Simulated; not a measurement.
# How well the gap of CdS (Greenockite) can be computed

Wanted: the gap of CdS (Greenockite) by functionals, hybrids and G0W0, carried to the basis limit, with what remains uncertain.

Program: an electronic-structure code. Level of theory: density functionals, hybrids, G0W0, plane waves, PAW. Results are calculated unless marked as measured.

**Experimental background.**

- Gap 2.44 eV: direct optical gap from Tauc plot of (alpha h nu)^2; UV-Vis diffuse reflectance, Tauc plot; powder (hydrothermally grown snowflake-like CdS powder, without cocatalyst) (“Electric double layer-mediated polarization field for optimizing photogenerated carrier dynamics and thermodynamics”, 2023, pmc:10275871).

- Gap 2.5963 ± 0.0002 eV: B gap, Gamma7c-Gamma7v, natural isotopic composition; exciton reflectance; bulk crystal (natural CdS) (quoted in “Isotope dependence of band-gap energy”, 2008, arxiv:0807.2152).

- Gap 2.5809 ± 0.0002 eV: A gap, Gamma7c-Gamma9v, natural isotopic composition; exciton reflectance; bulk crystal (natural CdS) (quoted in “Isotope dependence of band-gap energy”, 2008, arxiv:0807.2152).

Report form: the programs' logs are mostly left out.

In doubt: masses and optical values from hybrid runs of this build are listed as unsure (step 13), which bears on the screening that GW takes from such a start.

**1. The starting structure**

Symmetry: P6_3mc, No. 186, hexagonal system. The conventional cell has a = 4.137 Å, b = 4.137 Å, c = 6.714 Å, α = 90.00°, β = 90.00°, γ = 120.00°. Nearest to Cd lie 4 S at 2.52 to 2.53 Å. Nearest to S lie 4 Cd at 2.52 to 2.53 Å. Farther neighbours and most contacts between anions are not listed.

The cell and positions come from the Crystallography Open Database and are kept as given unless a step says otherwise. The default PAW set here is soft_2. Its files were made with PBE.

**2. PBE bands**

Levels along a band path, at the cheap level, show where the edges lie and whether the meshes to come will hold them.

This step: DFT, PBE, plane waves, PAW.

File input.yaml:

```yaml
crystal:
  lattice:
    - [4.137, 0.0, 0.0]
    - [-2.0685, 3.5827470955, 0.0]
    - [0.0, 0.0, 6.7144]
  atoms:
    - { symbol: Cd, position: [0.6666666667, 0.3333333333, 0.0] }
    - { symbol: Cd, position: [0.3333333333, 0.6666666667, 0.5] }
    - { symbol: S, position: [0.6666666667, 0.3333333333, 0.375] }
    - { symbol: S, position: [0.3333333333, 0.6666666667, 0.875] }
kpoints:
  mp_grid: { grid: [6, 6, 4] }
  band_path:
    path:
      - [[0.0, 0.0, 0.0], [0.5, 0.0, 0.0], [0.33333333, 0.33333333, 0.0], [0.0, 0.0, 0.0], [0.0, 0.0, 0.5], [0.5, 0.0, 0.5], [0.33333333, 0.33333333, 0.5], [0.0, 0.0, 0.5]]
      - [[0.5, 0.0, 0.5], [0.5, 0.0, 0.0]]
      - [[0.33333333, 0.33333333, 0.5], [0.33333333, 0.33333333, 0.0]]
    npoints: 10
hamiltonian:
  xc: pbe
scf:
  occupations: { method: fermi_dirac, width: 0.02 }
  n_extra_bands: 5
output:
  eigenvalues: true
  write_density: true
  write_potential: true
  elf: true
  volumetric_format: npy
```

The run is started by

```console
> dft run input.yaml --threads 3 --pin off --max-ram 92160MiB --backend cuda --events-out ev --progress --plain --runs-dir out --devices 1 --max-vram 13GiB
```

The job ended after 5.2 s (1 × NVIDIA H100 80GB HBM3 (shared by 6 runs) with 3 threads of AMD EPYC 7R13 (Zen 3), shared host; peak memory 0.93 GiB).

This step gave:

```
filled bands         : 26
gap                  : 1.218 eV
valence top at       : Γ
conduction bottom at : Γ
least direct gap     : 1.218 eV
```

The gap is direct, at Γ.

The electronic bands at the labelled points (eV, zero at the top of the highest nominally filled band):

```csv
point,band 23,band 24,band 25,band 26,band 27,band 28,band 29,band 30
Γ,-0.77,-0.04,0.00,0.00,1.22,2.80,6.46,6.46
halfway,-1.93,-1.37,-0.50,-0.37,2.99,4.01,5.49,6.41
M,-2.65,-1.88,-1.30,-0.74,3.72,3.89,5.11,6.41
halfway,-2.70,-2.18,-1.45,-1.20,4.34,4.70,4.93,6.45
K,-3.09,-1.86,-1.86,-1.62,4.63,5.11,5.11,7.16
halfway,-2.37,-1.66,-0.66,-0.62,3.42,4.54,5.55,5.79
Γ,-0.77,-0.04,0.00,0.00,1.22,2.80,6.46,6.46
halfway,-0.66,-0.66,-0.12,-0.12,2.10,2.88,6.30,6.53
A,-0.40,-0.40,-0.40,-0.40,2.86,2.86,6.18,6.18
halfway,-1.33,-1.33,-0.90,-0.90,3.83,3.83,5.42,5.42
L,-1.34,-1.34,-1.33,-1.33,3.49,3.49,5.39,5.39
halfway,-1.96,-1.96,-1.17,-1.17,4.02,4.02,5.72,5.72
H,-2.41,-2.41,-1.12,-1.12,4.41,4.41,6.09,6.09
halfway,-1.35,-1.35,-1.19,-1.19,4.16,4.16,5.42,5.42
A,-0.40,-0.40,-0.40,-0.40,2.86,2.86,6.18,6.18
jump to L,-1.34,-1.34,-1.33,-1.33,3.49,3.49,5.39,5.39
halfway,-2.15,-1.73,-1.12,-0.92,3.33,3.92,5.58,5.64
M,-2.65,-1.88,-1.30,-0.74,3.72,3.89,5.11,6.41
jump to H,-2.41,-2.41,-1.12,-1.12,4.41,4.41,6.09,6.09
halfway,-2.90,-1.87,-1.48,-1.48,4.80,4.80,5.08,6.75
K,-3.09,-1.86,-1.86,-1.62,4.63,5.11,5.11,7.16
```

Valence density in the ac plane at fractional y = 0.333, with atoms of Cd and S within 0.2 Å of it. It is the smooth field of the valence electrons, not physical close to the nuclei.

Values in e/Å³, 22 rows by 14 columns, each cell a mean:
```
 0  0  0  0  0  0  1  3 12 18 14  6  1  0
 0  0  0  0  0  0  0  2  5  8  6  3  1  0
 0  0  0  0  0  0  0  0  1  1  1  1  0  0
 0  0  0  0  0  0  0  0  0  0  0  0  0  0
 0  0  0  0  0  0  0  0  0  0  0  0  0  0
 0  0  0  0  0  0  0  0  0  0  0  0  0  0
 0  0  0  0  0  0  0  0  0  0  0  0  0  0
 0  0  0  0  0  0  0  0  0  0  0  0  0  0
 0  0  0  0  0  0  0  0  0  0  0  0  0  0
 0  0  0  0  0  0  0  0  0  0  0  0  0  0
 0  0  0  0  0  0  0  0  1  1  1  0  0  0
 0  0  0  0  0  0  0  1  1  1  1  1  1  0
 0  0  0  0  0  0  1  1  1  1  1  1  1  0
 0  0  0  0  0  0  1  1  1  0  1  1  1  0
 0  0  0  0  0  0  1  1  1  1  1  1  1  0
 0  0  0  0  0  0  0  1  1  1  1  1  0  0
 0  0  0  0  0  0  0  0  1  1  1  0  0  0
 0  0  0  0  0  0  0  0  0  0  0  0  0  0
 0  0  0  0  0  0  0  0  1  1  1  0  0  0
 0  0  0  0  0  0  0  1  3  4  3  2  0  0
 0  0  0  0  0  0  1  3 10 15 12  5  1  0
 0  0  0  0  0  0  1  4 16 24 19  8  1  0
```
Columns run along a (4.1 Å), rows up along c (6.7 Å). Atoms in or near the plane, at fractional coordinates: Cd at (0.67, 0.00), S at (0.67, 0.37).

Electrostatic potential energy in the ac plane at fractional y = 0.333, with atoms of Cd and S within 0.2 Å of it. With pseudopotentials it is smooth inside the atoms' cores, unlike the true potential.

Ten even steps from '0' (-28 eV) to '9' (12 eV), each cell a mean:
```
99999853101257
99999874222368
99999987545689
99999998878899
99999999999999
99999999999999
99999999999999
99999999999999
99999999999999
98889999999999
98888998767899
98889985101479
99899972000068
99999961021058
99999972000168
99999986212489
99999998767899
99999999888899
99999987656789
99999975333478
99999863211258
99999853100247
```
Columns run along a (4.1 Å; values clipped at the 3rd and 97th percentile), rows up along c (6.7 Å). Atoms in or near the plane, at fractional coordinates: Cd at (0.67, 0.00), S at (0.67, 0.37).

**3. LDA**

A second semilocal functional shows how much of the gap hangs on that choice alone.

This step: DFT, LDA, plane waves, PAW.

input.yaml, the sections that differ from step 2:

```yaml
kpoints:
  mp_grid: { grid: [6, 6, 4] }
  band_path:
    path:
      - [0.0, 0.0, 0.0]
      - [0.5, 0.0, 0.0]
      - [0.33333333, 0.33333333, 0.0]
      - [0.0, 0.0, 0.5]
      - [0.5, 0.0, 0.5]
      - [0.33333333, 0.33333333, 0.5]
    npoints: 1
hamiltonian:
  xc: lda
scf:
  occupations: { method: fixed }
  n_extra_bands: 5
# crystal, output: as in step 2
```

The job ended after 7.1 s (1 × NVIDIA H100 80GB HBM3 (shared by 6 runs) with 3 threads; peak memory 0.92 GiB).

Numbers from this step:

```
gap                  : 0.9328 eV
valence top at       : Γ
conduction bottom at : Γ
least direct gap     : 0.9328 eV
```

The gap stands −0.29 eV against PBE.

**4. PBE+SOC**

The many-body steps leave out spin-orbit coupling, so its effect is taken from a two-component run, with twice the bands.

This step: DFT, PBE with spin-orbit coupling, plane waves, PAW.

Changes to input.yaml since step 3:

```diff
@@ -22,11 +22,10 @@
 hamiltonian:
-  xc: lda
+  xc: pbe
 scf:
-  occupations: { method: fixed }
-  n_extra_bands: 5
+  occupations: { method: fermi_dirac, width: 0.02 }
+  n_extra_bands: 10
+magnetization:
+  noncollinear: true
+  spin_orbit: true
 output:
   eigenvalues: true
-  write_density: true
-  write_potential: true
-  elf: true
-  volumetric_format: npy
```

It took 8.8 s on 1 × NVIDIA H100 80GB HBM3 (shared by 6 runs) with 3 threads; peak memory 0.94 GiB.

Numbers from this step:

```yaml
gap: 1.204 eV
valence_top_at: Γ
conduction_bottom_at: Γ
least_direct_gap: 1.204 eV
```

The gap stands −0.01 eV against PBE.

**5. r2SCAN**

r2SCAN sits between gradient functionals and hybrids in what it does to gaps, at little more than semilocal cost.

This step: DFT, r2SCAN, plane waves, PAW.

Changes to input.yaml since step 4:

```diff
@@ -22,10 +22,11 @@
 hamiltonian:
-  xc: pbe
+  xc: r2scan
 scf:
-  occupations: { method: fermi_dirac, width: 0.02 }
-  n_extra_bands: 10
-magnetization:
-  noncollinear: true
-  spin_orbit: true
+  occupations: { method: fixed }
+  n_extra_bands: 5
 output:
   eigenvalues: true
+  write_density: true
+  write_potential: true
+  elf: true
+  volumetric_format: npy
```

Run time: 5 s. Hardware: 1 × NVIDIA H100 80GB HBM3 (shared by 6 runs) with 3 threads; peak memory 1.1 GiB.

This step gave:

| Item | Value |
| --- | --- |
| gap | 1.681 eV |
| valence top at | Γ |
| conduction bottom at | Γ |
| least direct gap | 1.681 eV |

The gap stands +0.46 eV against PBE.

**6. HSE06**

HSE06 mixes in a quarter of exact exchange at short range. Exchange couples all pairs of k points, which makes a full band path dear, so levels are read on the mesh and at chosen points.

This step: DFT, HSE06, plane waves, PAW.

Changes to input.yaml since step 5:

```diff
@@ -11,3 +11,3 @@
 kpoints:
-  mp_grid: { grid: [6, 6, 4] }
+  mp_grid: { grid: [6, 6, 2] }
   band_path:
@@ -22,3 +22,3 @@
 hamiltonian:
-  xc: r2scan
+  xc: hse06
 scf:
@@ -28,5 +28 @@
   eigenvalues: true
-  write_density: true
-  write_potential: true
-  elf: true
-  volumetric_format: npy
```

Wall time 20 s (1 × NVIDIA H100 80GB HBM3 (shared by 6 runs) with 3 threads); peak memory 1.3 GiB.

Numbers from this step:

- gap: 2.245 eV
- valence top at: Γ
- conduction bottom at: Γ
- least direct gap: 2.245 eV

The gap stands +1.03 eV against PBE.

**7. PBE0**

PBE0 differs from HSE06 by long-range exchange, so the pair shows what that tail is worth.

This step: DFT, PBE0, plane waves, PAW.

Changes to input.yaml since step 6:

```diff
@@ -22,3 +22,3 @@
 hamiltonian:
-  xc: hse06
+  xc: pbe0
 scf:
@@ -28 +28,5 @@
   eigenvalues: true
+  write_density: true
+  write_potential: true
+  elf: true
+  volumetric_format: npy
```

Wall time 20 s (1 × NVIDIA H100 80GB HBM3 (shared by 6 runs) with 3 threads); peak memory 1.3 GiB.

This step gave:

```yaml
gap: 2.897 eV
valence_top_at: Γ
conduction_bottom_at: Γ
least_direct_gap: 2.897 eV
```

The gap stands +1.68 eV against PBE.

**8. DDH-PBE0**

Here the share of exact exchange is set once to one over ε∞ of the semilocal ground state, the screening that GW applies at long range.

This step: DFT, dielectric-dependent PBE0 (fraction 1/eps_inf of PBE), plane waves, PAW.

Changes to input.yaml since step 7:

```diff
@@ -10,2 +10,3 @@
     - { symbol: S, position: [0.3333333333, 0.6666666667, 0.875] }
+  host: atoms
 kpoints:
@@ -22,3 +23,6 @@
 hamiltonian:
-  xc: pbe0
+  xc:
+    exchange: pbe
+    correlation: pbe
+    exx: { coeff: inverse_dielectric }
 scf:
```

It took 57 s on 1 × NVIDIA H100 80GB HBM3 (shared by 6 runs) with 3 threads; peak memory 2.2 GiB; 64 s of CPU time.

Numbers from this step:

```yaml
gap: 2.315 eV
valence_top_at: Γ
conduction_bottom_at: Γ
least_direct_gap: 2.315 eV
exact_exchange_fraction: 0.1663
```

The gap stands +1.10 eV against PBE; the share of exchange is 0.166, one over an ε∞ of 6.0.

**9. Dielectric tensor**

The response to a uniform field gives ε∞, a yardstick for the screening that GW builds on its mesh.

This step: dielectric response by perturbation theory, PBE, plane waves, PAW.

File input.yaml:

```yaml
crystal:
  lattice:
    - [4.137, 0.0, 0.0]
    - [-2.0685, 3.5827470955, 0.0]
    - [0.0, 0.0, 6.7144]
  atoms:
    - { symbol: Cd, position: [0.6666666667, 0.3333333333, 0.0] }
    - { symbol: Cd, position: [0.3333333333, 0.6666666667, 0.5] }
    - { symbol: S, position: [0.6666666667, 0.3333333333, 0.375] }
    - { symbol: S, position: [0.3333333333, 0.6666666667, 0.875] }
kpoints:
  mp_grid: { grid: [6, 6, 4] }
hamiltonian:
  xc: pbe
scf:
  occupations: { method: fixed }
dielectric: {}
```

It took 52 s on 1 × NVIDIA H100 80GB HBM3 (shared by 6 runs) with 3 threads; peak memory 2.1 GiB; 72 s of CPU time.

Numbers from this step:

| Item | Value |
| --- | --- |
| stated error of ε∞ | 0.025 |

One over ε∞ averages 0.17, under the quarter of exact exchange in PBE0, which by this rule of thumb may open the gap too far.

High-frequency dielectric tensor:

```
5.98 0.00 0.00
0.00 5.98 0.00
0.00 0.00 6.08
```

**10. G0W0, 6×6×2 mesh, 105 empty bands, screening to 60 eV**

Now the one-shot GW correction: screening in the RPA, then the self-energy of the levels asked for.

This step: G0W0 on PBE, plane waves, PAW.

input.yaml, the sections that differ from step 9:

```yaml
kpoints:
  mp_grid: { grid: [6, 6, 2] }
gw:
  n_empty_bands: 105
  ecut_chi: 60
  qp_bands: [v2, c2]
  qp_kpoints: band_edges
  screening: { model: contour_deformation }
# crystal, hamiltonian, scf: as in step 9
# dielectric: removed
```

It took 12 s on 1 × NVIDIA H100 80GB HBM3 (shared by 6 runs) with 3 threads; peak memory 1.1 GiB; 15 s of CPU time.

This step gave:

- bands summed: 131
- RPA ε∞ on this mesh (eigenvalues): 7.022, 7.022, 7.176
- plane waves in the screening matrix: 99
- G0W0 gap on the mesh: 1.905 eV
- k of the valence top: 0, 0, 0
- k of the conduction bottom: 0, 0, 0
- starting gap on the mesh: 1.219 eV
- least direct G0W0 gap on the computed points: 1.905 eV

The gap on the mesh goes from 1.22 eV to 1.90 eV, a correction of +0.69 eV. Between the two edge states, bare exchange in place of the xc potential would open the gap by 6.50 eV, and correlation takes back 5.81 eV.

**11. G0W0, 6×6×2 mesh, 297 empty bands, screening to 120 eV**

Bands and screening cutoff are moved together, since each hides the error of the other.

Changes to input.yaml since step 10:

```diff
@@ -17,4 +17,4 @@
 gw:
-  n_empty_bands: 105
-  ecut_chi: 60
+  n_empty_bands: 297
+  ecut_chi: 120
   qp_bands: [v2, c2]
```

Elapsed: 30 s, on 1 × NVIDIA H100 80GB HBM3 (shared by 6 runs) with 3 threads; peak memory 1.4 GiB.

This step gave:

* bands summed: 323
* RPA ε∞ on this mesh (eigenvalues): 6.981, 6.981, 7.139
* plane waves in the screening matrix: 311
* G0W0 gap on the mesh: 1.981 eV
* k of the valence top: 0, 0, 0
* k of the conduction bottom: 0, 0, 0
* starting gap on the mesh: 1.219 eV
* least direct G0W0 gap on the computed points: 1.981 eV

Against the run with 6×6×2 mesh, 105 empty bands, screening to 60 eV, the gap moves by +0.08 eV.

**12. G0W0, 6×6×2 mesh, 639 empty bands, screening to 200 eV**

Changes to input.yaml since step 11:

```diff
@@ -17,4 +17,4 @@
 gw:
-  n_empty_bands: 297
-  ecut_chi: 120
+  n_empty_bands: 639
+  ecut_chi: 200.0
   qp_bands: [v2, c2]
```

It took 48 s on 1 × NVIDIA H100 80GB HBM3 (shared by 6 runs) with 3 threads; peak memory 2.3 GiB; 80 s of CPU time.

This step gave:

```yaml
bands_summed: 665
rpa_eps_infinity_on_this_mesh_eigenvalues: 6.974, 6.974, 7.130
plane_waves_in_the_screening_matrix: 627
q_points_in_the_mesh: 72
g0w0_gap_on_the_mesh: 2.020 eV
k_of_the_valence_top: 0, 0, 0
k_of_the_conduction_bottom: 0, 0, 0
starting_gap_on_the_mesh: 1.219 eV
z_at_the_valence_top: 0.7436
z_at_the_conduction_bottom: 0.7849
least_direct_g0w0_gap_on_the_computed_points: 2.020 eV
```

Against the run with 6×6×2 mesh, 297 empty bands, screening to 120 eV, the gap moves by +0.04 eV.

Limits: finite bands, cutoff and mesh; no spin-orbit coupling; coarse k mesh. v1 is the top filled band, c1 the lowest empty one. Levels before and after the correction, in eV, zero at the valence-band top of each column:

```csv
,conduction bottom,valence top
Kohn-Sham,1.22,0.00
G0W0,2.02,0.00
```

```csv
,level,occupation,energy (eV)
Kohn-Sham,Γ v2-v1,2,0.000
Kohn-Sham,Γ c1,0,1.219
Kohn-Sham,Γ c2,0,2.803
G0W0,Γ v2-v1,2,0.000
G0W0,Γ c1,0,2.020
G0W0,Γ c2,0,3.760
```

The parts of the quasiparticle energy at the two band edges (eV; QP = start + Σx + Σc − Vxc):

```csv
run,edge,start,Σx,Σc,Vxc,Z,QP
131 bands,valence top,6.87,-20.82,2.48,-18.06,0.75,6.59
131 bands,conduction bottom,8.09,-8.72,-3.33,-12.46,0.79,8.49
323 bands,valence top,6.87,-20.82,2.15,-18.06,0.74,6.26
323 bands,conduction bottom,8.09,-8.72,-3.58,-12.46,0.79,8.24
665 bands,valence top,6.87,-20.82,1.99,-18.06,0.74,6.10
665 bands,conduction bottom,8.09,-8.72,-3.70,-12.46,0.78,8.12
```

**13. G0W0@HSE06, 6×6×2 mesh, 297 empty bands, screening to 120 eV**

The same correction from a different start measures what one shot leaves open. Bands and cutoff differ from the step before, so it is read against an earlier run that matches them.

This step: G0W0 on HSE06, plane waves, PAW.

Changes to input.yaml since step 12:

```diff
@@ -13,3 +13,3 @@
 hamiltonian:
-  xc: pbe
+  xc: hse06
 scf:
@@ -17,4 +17,4 @@
 gw:
-  n_empty_bands: 639
-  ecut_chi: 200.0
+  n_empty_bands: 297
+  ecut_chi: 120
   qp_bands: [v2, c2]
```

It took 56 s on 1 × NVIDIA H100 80GB HBM3 (shared by 6 runs) with 3 threads; peak memory 1.8 GiB.

This step gave:

```yaml
bands_summed: 323
rpa_eps_infinity_on_this_mesh_eigenvalues: 4.568, 4.568, 4.663
plane_waves_in_the_screening_matrix: 311
g0w0_gap_on_the_mesh: 2.566 eV
k_of_the_valence_top: 0, 0, 0
k_of_the_conduction_bottom: 0, 0, 0
starting_gap_on_the_mesh: 2.245 eV
least_direct_g0w0_gap_on_the_computed_points: 2.566 eV
```

Against the run with 6×6×2 mesh, 297 empty bands, screening to 120 eV on PBE, the gap moves by +0.58 eV, while the start moved by +1.03 eV.

(Part 1 of 2 ends here.)

[Paths, hosts, dates, memory and timing lines, banners, echoed tables and standing remarks are left out of the program output.]

[Logs are printed without paths, hosts, clocks, repeated set-up lines and the standing remarks that a program may print on its own settings, such as how far it seeks lower states.]

[Runs of the session that timed out or met a known fault of the program may be left out.]

[Cells called generated may have been cut or substituted from an entry of the Crystallography Open Database or the Materials Project.]

[Hosts, paths, dates, database ids (printed as entryN), source tags and the programs' standing remarks are cut or masked in the printed files.]
